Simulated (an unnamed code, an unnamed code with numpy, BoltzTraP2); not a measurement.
# Ga2O3: Seebeck coefficient, 900 K against p-type doping, fitted and tested on a withheld row

System: Ga2O3, 4 Ga and 6 O in the cell, space group C2/m. Cell as run: a = 6.293, b = 6.293, c = 5.798 Å, angles 103.4, 103.4, 27.9°, 10 atoms. From the study “Carriers in Ga2O3”.

Method: DFT LDA, scalar-relativistic, plane waves, PAW (unnamed code). Settings shared by all rows: cutoff 420 eV, Gaussian occupations. Semilocal functionals usually give gaps that are too small, and light masses that are too light along with them. Spin–orbit coupling is left out, which can shift and split bands of the heavier elements. The cell is held at the given size, where this functional leaves a pressure of -3.8 GPa; gaps, masses and elastic constants belong to that cell.

Boltzmann transport in rigid bands with a constant relaxation time, without phonon drag. Mean of the diagonal.

Results; the value marked ? is withheld:

```tsv
p-type doping (cm⁻³)	Seebeck coefficient, 900 K (μV/K)
1.000e17	1061.1
1.000e18	?
3.000e18	768.0
1.000e19	664.3
3.000e19	569.6
1.000e20	465.8
3.000e20	371.0
1.000e21	266.8
```

**Question.** Fit the rows given and predict the Seebeck coefficient, 900 K at p-type doping = 1.000e18 cm⁻³.

**Law.** For a non-degenerate semiconductor the Seebeck coefficient moves by (k/e) ln 10 = 198 μV/K for each decade of carriers, a straight line in log10 n. Only rows with |S| over 200 μV/K (a picked bound, near the onset of degeneracy) and past any maximum of |S| are used. In symbols, S = c0 + c1 log10 n, with Seebeck coefficient, 900 K in μV/K.

**Fit.** Least squares on 7 rows: the means are 19.3473 for log10 n and 595.229 for the value; the sums about the means are Sxx = 10.8383 and Sxy = -2151.8. So c1 = Sxy/Sxx = -198.536 and c0 = 595.229 − c1 × 19.3473 = 4436.36.

```tsv
p-type doping (cm⁻³)	log10 n	computed	fit	computed − fit
1.000e17	17	1061.1	1061.25	-0.15
3.000e18	18.477	768.0	768.01	-0.01
1.000e19	19	664.3	664.18	0.12
3.000e19	19.477	569.6	569.47	0.13
1.000e20	20	465.8	465.64	0.16
3.000e20	20.477	371.0	370.94	0.06
1.000e21	21	266.8	267.10	-0.30
```

The slope is -199 μV/K a decade, 100 % of the non-degenerate 198.

**Prediction.** At p-type doping = 1.000e18 cm⁻³, log10 n = 18, so the law predicts 862.71 μV/K. The computed value is 862.7 μV/K, within one unit of its last digit of the prediction. The row lies between fitted rows, so this is an interpolation. The miss is of the size of the rounding of the printed values.

Measured cost of this study's runs, whether or not they are used above (unnamed code, LDA, Ga2O3, 10 atoms, cutoff 420 eV), all on 4 threads of Intel Xeon at 2.50GHz (Skylake/Cascade Lake), shared host:

| run | k-mesh | dense mesh | runs | wall time |
| --- | --- | --- | --- | --- |
| SCF | 6×6×4 | – | 1 | 8.7 s |
| relaxation of atoms | 10×10×6 | – | 1 | 2.7 min |
| SCF, dense-mesh levels and bands, from a saved state | 10×10×6 | 10×10×6 | 1 | 44 s |
| SCF and states at listed k-points, from a saved state | 10×10×6 | – | 3 | 24 to 39 s each |

Each time is that of one step. Some steps read the files of earlier runs, which need not all be listed here.

[Launcher and loader lines and one remark on files are left out of these logs.]

[Logs are printed without paths, hosts, clocks, repeated set-up lines and the standing remarks that a program may print on its own settings, such as how far it seeks lower states.]

[Hosts, paths, dates, database ids (printed as entryN), source tags and the programs' standing remarks are cut or masked in the printed files.]
